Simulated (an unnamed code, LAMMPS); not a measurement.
## Molecular dynamics of amorphous Zn12Cd27Se39 (78 atoms)

How do the atoms of amorphous Zn12Cd27Se39 (78 atoms) move, and what local order do they keep?

Calculated with the unnamed code; Kohn-Sham DFT, PBE, PAW (set soft_2, large core), plane waves.

## (1) Set-up

The cell holds 78 atoms: 12 Zn, 27 Cd and 39 Se. Its edges and angles: a = 12.774 Å, b = 12.774 Å, c = 12.774 Å, α = 90.0°, β = 90.0°, γ = 90.0°. 78 atoms (12 Zn, 27 Cd, 39 Se) placed at random at 5.5 g/cm³, melted at 2500 K for 10 ps at fixed volume with the Stillinger-Weber II-VI potential (Zhou et al., Phys. Rev. B 88, 085309 (2013)). Quenched from 2500 K to 100 K at 50 K/ps and fixed volume, held 5 ps.

Limits known from the start: The quench rate of 50 K/ps far exceeds what a furnace or splat quench reaches, so expect more defects and frozen-in strain than in a real sample. The network of bonds at the start is that of the classical potential that made the cell. Sampling is at Γ alone, for a cell whose shortest periodic width is 13 Å.

## (2) The classical run that made the cell

A classical potential makes the cell.

This step: classical MD, Stillinger-Weber II-VI potential (Zhou et al., Phys. Rev. B 88, 085309 (2013)) (LAMMPS 22 Jul 2025 - Update 4).

Contents of in.lmp:

```
# melt-quench of Zn12Cd27Se39
units metal
atom_style atomic
boundary p p p
region box block 0 12.7745 0 12.7745 0 12.7745
create_box 3 box
mass 1 65.3800   # Zn
mass 2 112.4140   # Cd
mass 3 78.9710   # Se
create_atoms 1 random 12 810214 NULL overlap 2.15 maxtry 2000
create_atoms 2 random 27 810221 NULL overlap 2.15 maxtry 2000
create_atoms 3 random 39 810228 NULL overlap 2.15 maxtry 2000
pair_style sw
pair_coeff * * CdTeZnSeHgS0.sw Zn Cd Se
neigh_modify delay 0 every 1 check yes
thermo_style custom step time temp pe press density
thermo_modify norm yes
timestep 0.001
thermo 100
min_style cg
minimize 1e-4 1e-4 200 2000
reset_timestep 0
velocity all create 2500 810215 mom yes dist gaussian
fix lim all nve/limit 0.05
fix lan all langevin 2500 2500 0.1 810216 zero yes
thermo 500
run 1000 post no
unfix lim
unfix lan
thermo 1666
fix md all nvt temp 2500 2500 0.1
run 10000 post no
unfix md
thermo 4800
fix md all nvt temp 2500 100 0.1
run 48000 post no
unfix md
thermo 2500
fix md all nvt temp 100 100 0.1
run 5000 post no
unfix md
write_dump all custom glass.dump id type xs ys zs modify sort id
```

On the command line:

```bash
lmp -in in.lmp -log none -nocite
```

Numbers of over 12 decimals in the logs are rounded to 6 here.

The log of the run:

```text
LAMMPS (22 Jul 2025 - Update 4)
Created orthogonal box = (0 0 0) to (12.7745 12.7745 12.7745)
Created 12 atoms
Created 27 atoms
Created 39 atoms
   Step          Time           Temp          PotEng         Press         Density
         0   0              0              0.59358316     482499.76      5.4959362
        99   0.099          0             -1.9884431      12087.918      5.4959362
Minimization stats:
  Stopping criterion = energy tolerance
  Energy initial, next-to-last, final =
     0.593583158091124   -1.9882560998877  -1.98844308272241
  Force two-norm initial, final = 102.40165 0.48248154
  Iterations, force evaluations = 99 145
   Step          Time           Temp          PotEng         Press         Density
         0   0              2500          -1.9884431      24837.111      5.4959362
       500   0.5            2399.6499     -1.6739383      62865.616      5.4959362
      1000   1              2797.7666     -1.649219       41866.115      5.4959362
   Step          Time           Temp          PotEng         Press         Density
      1000   1              2797.7666     -1.649219       41866.113      5.4959362
      1666   1.666          2580.986      -1.6995198      44864.278      5.4959362
      3332   3.332          2326.7959     -1.6936703      51835.961      5.4959362
      4998   4.998          2440.0721     -1.6878377      52925.005      5.4959362
      6664   6.664          2615.8657     -1.6795645      55120.343      5.4959362
      8330   8.33           2366.4548     -1.6361724      44865.306      5.4959362
      9996   9.996          2582.7371     -1.6663778      69672.065      5.4959362
[... 1 line left out ...]
   Step          Time           Temp          PotEng         Press         Density
[... 12 lines left out ...]
   Step          Time           Temp          PotEng         Press         Density
     59000   59             99.241085     -2.2126129      3202.8278      5.4959362
     60000   60             96.613186     -2.2140993      3575.6486      5.4959362
     62500   62.5           102.281       -2.2095388      5630.877       5.4959362
     64000   64             102.77606     -2.213723       370.70162      5.4959362
```

## (3) Single point at the start

The forces at the start show how far the geometry lies from a minimum of this functional.

Contents of input.yaml:

```yaml
crystal:
  lattice:
    - [12.7745, 0.0, 0.0]
    - [0.0, 12.7745, 0.0]
    - [0.0, 0.0, 12.7745]
  atoms:
    - { symbol: Zn, position: [0.70353, 0.74701, 0.35747] }
    - { symbol: Zn, position: [0.53424, 0.34854, 0.87512] }
    - { symbol: Zn, position: [0.76329, 0.10207, 0.79228] }
    - { symbol: Zn, position: [0.5452, 0.06175, 0.2956] }
    - { symbol: Zn, position: [0.1958, 0.44164, 0.63768] }
    - { symbol: Zn, position: [0.01124, 0.30464, 0.89336] }
    - { symbol: Zn, position: [0.80886, 0.03765, 0.43263] }
    - { symbol: Zn, position: [0.51068, 0.04335, 0.974] }
    - { symbol: Zn, position: [0.45455, 0.81797, 0.18968] }
    - { symbol: Zn, position: [0.40175, 0.29305, 0.15046] }
    - { symbol: Zn, position: [0.2095, 0.45838, 0.30474] }
    - { symbol: Zn, position: [0.02008, 0.97, 0.87185] }
    - { symbol: Cd, position: [0.54951, 0.4241, 0.36484] }
    - { symbol: Cd, position: [0.5259, 0.71249, 0.88419] }
    - { symbol: Cd, position: [0.75435, 0.89262, 0.08509] }
    - { symbol: Cd, position: [0.32139, 0.1807, 0.4521] }
    - { symbol: Cd, position: [0.78271, 0.79497, 0.75022] }
    - { symbol: Cd, position: [0.86046, 0.51804, 0.52782] }
    - { symbol: Cd, position: [0.7353, 0.24437, 0.08165] }
    - { symbol: Cd, position: [0.20087, 0.08599, 0.1433] }
    - { symbol: Cd, position: [0.37091, 0.70802, 0.44321] }
    - { symbol: Cd, position: [0.26721, 0.1935, 0.85004] }
    - { symbol: Cd, position: [0.40866, 0.6247, 0.14384] }
    - { symbol: Cd, position: [0.53528, 0.92289, 0.57916] }
    - { symbol: Cd, position: [0.62214, 0.55763, 0.11348] }
    - { symbol: Cd, position: [0.11576, 0.98268, 0.35215] }
    - { symbol: Cd, position: [0.23825, 0.7112, 0.71876] }
    - { symbol: Cd, position: [0.01711, 0.25709, 0.29192] }
    - { symbol: Cd, position: [0.0623, 0.15632, 0.62382] }
    - { symbol: Cd, position: [0.79506, 0.5067, 0.83265] }
    - { symbol: Cd, position: [0.62119, 0.24664, 0.58578] }
    - { symbol: Cd, position: [0.1347, 0.74514, 0.22138] }
    - { symbol: Cd, position: [0.03168, 0.64408, 0.82106] }
    - { symbol: Cd, position: [0.92269, 0.5285, 0.14555] }
    - { symbol: Cd, position: [0.2582, 0.85767, 0.96503] }
    - { symbol: Cd, position: [0.0151, 0.81776, 0.54759] }
    - { symbol: Cd, position: [0.25098, 0.50847, 0.97088] }
    - { symbol: Cd, position: [0.29036, 0.92793, 0.66664] }
    - { symbol: Cd, position: [0.56598, 0.56696, 0.63273] }
    - { symbol: Se, position: [0.77749, 0.69364, 0.1735] }
    - { symbol: Se, position: [0.86714, 0.85389, 0.40262] }
    - { symbol: Se, position: [0.30804, 0.969, 0.45776] }
    - { symbol: Se, position: [0.2748, 0.88078, 0.1573] }
    - { symbol: Se, position: [0.36883, 0.33402, 0.96659] }
    - { symbol: Se, position: [0.54192, 0.86241, 0.36649] }
    - { symbol: Se, position: [0.59232, 0.76113, 0.7032] }
    - { symbol: Se, position: [0.34611, 0.57802, 0.60492] }
    - { symbol: Se, position: [0.5564, 0.86681, 0.02985] }
    - { symbol: Se, position: [0.73315, 0.04595, 0.23801] }
    - { symbol: Se, position: [0.25441, 0.26155, 0.64605] }
    - { symbol: Se, position: [0.77341, 0.38963, 0.66016] }
    - { symbol: Se, position: [0.90409, 0.42846, 0.32218] }
    - { symbol: Se, position: [0.92191, 0.67709, 0.65558] }
    - { symbol: Se, position: [0.93912, 0.14575, 0.14199] }
    - { symbol: Se, position: [0.13141, 0.55142, 0.148] }
    - { symbol: Se, position: [0.4386, 0.10724, 0.14277] }
    - { symbol: Se, position: [0.48537, 0.3645, 0.69122] }
    - { symbol: Se, position: [0.09772, 0.13017, 0.95346] }
    - { symbol: Se, position: [0.91096, 0.22332, 0.74716] }
    - { symbol: Se, position: [0.32798, 0.68284, 0.89391] }
    - { symbol: Se, position: [0.98379, 0.1215, 0.43736] }
    - { symbol: Se, position: [0.37938, 0.53485, 0.32499] }
    - { symbol: Se, position: [0.69302, 0.05913, 0.60645] }
    - { symbol: Se, position: [0.5172, 0.21557, 0.40947] }
    - { symbol: Se, position: [0.236, 0.26704, 0.28553] }
    - { symbol: Se, position: [0.63108, 0.18456, 0.91854] }
    - { symbol: Se, position: [0.35488, 0.0057, 0.8581] }
    - { symbol: Se, position: [0.58718, 0.36769, 0.16977] }
    - { symbol: Se, position: [0.82672, 0.94363, 0.886] }
    - { symbol: Se, position: [0.10689, 0.50105, 0.4648] }
    - { symbol: Se, position: [0.87249, 0.39001, 0.99418] }
    - { symbol: Se, position: [0.08489, 0.96262, 0.68529] }
    - { symbol: Se, position: [0.11635, 0.45819, 0.82144] }
    - { symbol: Se, position: [0.67549, 0.57349, 0.45109] }
    - { symbol: Se, position: [0.61401, 0.52368, 0.9131] }
    - { symbol: Se, position: [0.16189, 0.73083, 0.42521] }
    - { symbol: Se, position: [0.97833, 0.88968, 0.18211] }
    - { symbol: Se, position: [0.05983, 0.8024, 0.95902] }
kpoints:
  mp_grid: { grid: [1, 1, 1] }
hamiltonian:
  xc: pbe
  pseudopotentials: { kind: paw, core: large }
scf:
  occupations: { method: gaussian, width: 0.05 }
output:
  forces: true
  stress: true
```

On the command line:

```bash
dft run input.yaml --threads 4 --pin off --max-ram 8192MiB --backend cpu --events-out ev --progress --plain --runs-dir out
```

The log of the run:

```text
Engine: dft, aarch64-unknown-linux-gnu
Pseudopotentials: kind: paw
Pseudopotential: Zn, paw, valence charge 12, recommended cutoff 420 eV (normal), Zn.paw
Pseudopotential: Cd, paw, valence charge 20, recommended cutoff 420 eV (normal), Cd.paw
Pseudopotential: Se, paw, valence charge 6, recommended cutoff 420 eV (normal), Se.paw#standard-large-core
[... 5 lines on functional and potentials left out ...]
Crystal: 78 atoms, lattice volume = 2084.643 Å³
Basis set: ecut = 420 eV, 40651 PW (Γ), exchange–correlation on 180×180×180 points (8 copies of the dense FFT grid, shifted against one another)
Bands: 537, of which v1, the nominal top of the filled ones, is band 459 counted from 1 (458 counted from 0)
Symmetry: 1 space group operations
Space group: P1 (ITA 1), of the structure as read, at distance tolerance 1.3e-4 Å
k-points: 1
[... 7 lines on functional and potentials left out ...]
Initial density: superposition of atomic densities (chi_scale 0.1, normalization cell, long waves kept (reshape's long-wave potential 0.48 eV rms))
Initial wavefunctions: pseudopotential atomic-orbital guess
Functional: x = pbe(κ = 0.804, μ = 0.219515), c = pbe(β = 0.066725)
SCF iter   1: F=—  HF=-363284.378219 eV  |F-HF|=—  |Δ(HF+E_count)|=         —  Δρ=3.03e-2  dr2=5.62e1  ethr=3.10e-3  ⟨swp⟩=8.0  Hψ=2164  notcnv=0  defer=30
preconditioner: auto → LDOS  [insulator: Δε(μ)=0.090 eV  Ē_g=10.264 eV  σ=0.050 eV  W_gap=0.80  n_scr=460 (ndim 8)  ℏωp=21.5 eV  f_vac=0.056  D(μ)=21.51/eV (n_scr^D=80)  ε∞_Penn≈5.4  β→1.0]
SCF iter   2: F=—  HF=-363283.910667 eV  |F-HF|=—  |Δ(HF+E_count)|=   4.68e-1  Δρ=3.05e-2  dr2=3.29e1  ethr=3.10e-3  ⟨swp⟩=3.0  Hψ=1064  notcnv=0  defer=70
SCF iter   3: F=—  HF=-363277.377604 eV  |F-HF|=—  |Δ(HF+E_count)|=    6.53e0  Δρ=8.45e-3  dr2=4.05e0  ethr=3.10e-3  ⟨swp⟩=3.0  Hψ=1056  notcnv=0  defer=65
automatic band count: iteration 3 solves 532 bands in place of 537: the levels show a gap, and the empty bands left out lie too high to hold charge; the band table lists the bands solved (type scf.n_extra_bands for more)
SCF iter   4: F=—  HF=-363276.955588 eV  |F-HF|=—  |Δ(HF+E_count)|=   4.22e-1  Δρ=3.88e-3  dr2=9.65e-1  ethr=4.41e-4  ⟨swp⟩=5.0  Hψ=1339  notcnv=0  defer=71
automatic band count: iteration 4 solves 537 bands in place of 532: the levels no longer show a gap clear of their residuals, so the SCF keeps every band
SCF iter   5: F=—  HF=-363276.895577 eV  |F-HF|=—  |Δ(HF+E_count)|=   6.00e-2  Δρ=1.69e-3  dr2=1.74e-1  ethr=1.05e-4  ⟨swp⟩=2.0  Hψ=798  notcnv=0  defer=71
SCF iter   6: F=—  HF=-363276.898542 eV  |F-HF|=—  |Δ(HF+E_count)|=   2.96e-3  Δρ=1.59e-3  dr2=5.54e-2  ethr=1.90e-5  ⟨swp⟩=3.0  Hψ=644  notcnv=0  defer=71
SCF iter   7: F=—  HF=-363276.884284 eV  |F-HF|=—  |Δ(HF+E_count)|=   1.43e-2  Δρ=5.95e-4  dr2=2.59e-2  ethr=6.03e-6  ⟨swp⟩=3.0  Hψ=698  notcnv=0  defer=71
SCF iter   8: F=—  HF=-363276.883510 eV  |F-HF|=—  |Δ(HF+E_count)|=   7.74e-4  Δρ=4.80e-4  dr2=1.38e-2  ethr=2.82e-6  ⟨swp⟩=2.0  Hψ=669  notcnv=0  defer=71
SCF iter   9: F=—  HF=-363276.882421 eV  |F-HF|=—  |Δ(HF+E_count)|=   1.09e-3  Δρ=3.89e-4  dr2=9.72e-3  ethr=1.51e-6  ⟨swp⟩=2.0  Hψ=642  notcnv=0  defer=71
SCF iter  10: F=—  HF=-363276.881769 eV  |F-HF|=—  |Δ(HF+E_count)|=   6.52e-4  Δρ=2.54e-4  dr2=3.10e-3  ethr=1.06e-6  ⟨swp⟩=2.0  Hψ=642  notcnv=0  defer=71
[...]
SCF iter  14: F=—  HF=-363276.881265 eV  |F-HF|=—  |Δ(HF+E_count)|=   1.71e-5  Δρ=7.17e-5  dr2=2.28e-4  ethr=4.87e-8  ⟨swp⟩=2.0  Hψ=778  notcnv=0  defer=71
SCF iter  15: F=—  HF=-363276.881375 eV  |F-HF|=—  |Δ(HF+E_count)|=   1.10e-4  Δρ=3.13e-5  dr2=4.59e-5  ethr=2.48e-8  ⟨swp⟩=3.0  Hψ=794  notcnv=0  defer=71
SCF iter  16: F=—  HF=-363276.882655 eV  |F-HF|=—  |Δ(HF+E_count)|=   1.28e-3  Δρ=2.10e-5  dr2=1.76e-5  ethr=5.00e-9  ⟨swp⟩=3.0  Hψ=939  notcnv=0  defer=71
SCF iter  17: F=—  HF=-363276.882654 eV  |F-HF|=—  |Δ(HF+E_count)|=   1.43e-6  Δρ=9.94e-6  dr2=5.26e-6  ethr=1.92e-9  ⟨swp⟩=2.0  Hψ=777  notcnv=0  defer=71
SCF iter  18: F=—  HF=-363276.882654 eV  |F-HF|=—  |Δ(HF+E_count)|=   1.85e-7  Δρ=7.63e-6  dr2=2.77e-6  ethr=5.73e-10  ⟨swp⟩=3.0  Hψ=685  notcnv=0  defer=71
SCF iter  19: F=—  HF=-363276.882653 eV  |F-HF|=—  |Δ(HF+E_count)|=   3.12e-7  Δρ=4.96e-6  dr2=1.52e-6  ethr=3.02e-10  ⟨swp⟩=2.0  Hψ=648  notcnv=0  defer=71
SCF iter  20: F=—  HF=-363276.882653 eV  |F-HF|=—  |Δ(HF+E_count)|=   9.89e-8  Δρ=3.63e-6  dr2=7.86e-7  ethr=1.66e-10  ⟨swp⟩=2.0  Hψ=644  notcnv=0  defer=71
SCF iter  21: F=—  HF=-363276.882653 eV  |F-HF|=—  |Δ(HF+E_count)|=   3.98e-8  Δρ=2.82e-6  dr2=4.24e-7  ethr=8.57e-11  ⟨swp⟩=2.0  Hψ=644  notcnv=0  defer=71
SCF iter  22: F=—  HF=-363276.882653 eV  |F-HF|=—  |Δ(HF+E_count)|=   3.99e-8  Δρ=1.83e-6  dr2=1.86e-7  ethr=4.62e-11  ⟨swp⟩=3.0  Hψ=653  notcnv=0  defer=71
SCF iter  23: F=-363276.882653 eV  HF=-363276.882653 eV  |F-HF|=7.36e-8  |Δ(HF+E_count)|=   2.66e-8  Δρ=1.32e-6  dr2=9.41e-8  ethr=1.09e-11  ⟨swp⟩=4.0  Hψ=1524  notcnv=0
SCF 1 converged in 23 iterations: F = -363276.882653 eV  dr2 = 9.41e-8
  greatest PAW one-centre occupation: 1.000 electrons in one spin orbital (limit 2), on the Cd atom at site 22 (counted from 0), in its partial waves of l = 0
SCF converged after 23 iterations
Free energy (F): -363276.882653 eV
Harris-Foulkes:  -363276.882653 eV  (|F-HF|=7.36e-8)
Internal energy: -363276.818766 eV  (E = F + TS)
E sigma→0 (E₀):  -363276.850710 eV
Entropy (-TS):   -0.063887 eV (-0.819 meV/atom)
Fermi energy:    6.915514 eV
--- Per-component energies (eV) ---
  E_band       = -14323.133962
  E_kinetic    = 19111.269784
  E_local      = -144978.041680  (includes V_loc(G=0)·N_el)
  E_nonlocal   = 10365.650195
  E_hartree    = 65323.394491
  E_xc         = -13822.215840
  E_vxc        = -9761.019112  (∫ρ·V_xc dr)
  E_paw        = -218173.444247  (= ΣΔE_a)
  E_vpaw       = -19707.778944  (= ΣTr[D̂ρ^β])
  E_aug_tail   = -0.003979  (compensation charges beyond the density's cutoff)
  E_ewald      = -81103.427490
  E_smearing   = -0.063887  (= −TS)
  E_closure    = -0.000000  (closes the sum)
  Σ components = -363276.882653   (vs F -363276.882653, Δ=0.00e0)
--- Forces (eV/Å), atoms counted from 1 ---
  atom   1  Zn     0.38265653    -0.08969468    -0.25072229
  atom   2  Zn     0.12366159     0.02975635    -0.49377723
  atom   3  Zn     0.00103636     0.07353435     0.06026027
  atom   4  Zn     0.51439663    -0.04944699    -0.33021730
  atom   5  Zn    -0.01711605     0.19091026    -0.69486207
  atom   6  Zn    -0.31203643    -0.20392560    -0.01729846
  atom   7  Zn    -0.02270306    -0.40054792    -0.27446663
  atom   8  Zn    -0.15308277     0.10522879     0.01252819
  atom   9  Zn     0.29706834     0.42298809    -0.11751160
  atom  10  Zn     0.25988740    -0.13525360     0.06156826
  atom  11  Zn    -0.48702116     0.07653838     0.18785293
  atom  12  Zn    -0.07609906    -0.27897273    -0.16568505
  atom  13  Cd     0.32012513    -0.13327369     0.10633703
  atom  14  Cd     0.08331824     0.08505723     0.71503994
[...]
atom  77  Se     0.75898522    -0.37749969     0.39204865
  atom  78  Se    -0.36957553    -0.28645366    -0.12745901
  max |Σ_I F_I| component: 1.79e-5 eV/Å
--- Stress (GPa, compression-positive) ---
        1.180063      -0.363459       0.161615
       -0.363459       0.743751      -0.494733
        0.161615      -0.494733       1.266971
  P = ⅓ Tr σ = 1.0636 GPa (10.636 kbar)
```

It took 52 s on 4 threads of Arm Neoverse V2, shared host; peak memory 3.1 GiB; 3.4 min of CPU time.

Reading the cycles: dr2 is the Hartree energy of the density residual (eV), the measure of convergence; HF is the Harris–Foulkes estimate of the energy, which meets the free energy F at convergence.

The program notes that potentials were chosen by core size.

The run gave:

```
free energy            : -363276.8827 eV
free energy per atom   : -4657.3959 eV/atom
SCF cycles             : 23
pressure               : 1.064 GPa
r.m.s. force component : 0.3691 eV/Å
longest force          : 1.433 eV/Å
Fermi energy           : 6.916 eV
```

The r.m.s. force component of 0.37 eV/Å and the pressure of 1.1 GPa set the starting point.

Neighbours are counted within 3.23 Å (Se-Cd), 3.12 Å (Se-Zn).

Length of the force by element and coordination:

```csv
element,coordination,atoms,mean length of the force (eV/Å),spread,least,most
Cd,all,27,0.632,0.250,0.292,1.17
Cd,1,1,0.315,0,0.315,0.315
Cd,2,1,0.768,0,0.768,0.768
Cd,3,7,0.643,0.261,0.343,1.17
Cd,4,16,0.607,0.225,0.292,1.04
Cd,5,2,0.887,0.264,0.623,1.15
Se,all,39,0.602,0.265,0.0846,1.43
Se,2,2,0.942,0.0961,0.846,1.04
Se,3,9,0.452,0.257,0.0846,0.934
Se,4,26,0.621,0.252,0.239,1.43
Se,5,2,0.679,0.0977,0.582,0.777
Zn,all,12,0.428,0.171,0.0951,0.721
Zn,3,1,0.530,0,0.530,0.530
Zn,4,11,0.419,0.175,0.0951,0.721
```

[end of part 1 of 3]

[Logs are printed without paths, hosts, clocks, repeated set-up lines and the standing remarks that a program may print on its own settings, such as how far it seeks lower states.]

[Hosts, paths, dates, database ids (printed as entryN), source tags and the programs' standing remarks are cut or masked in the printed files.]
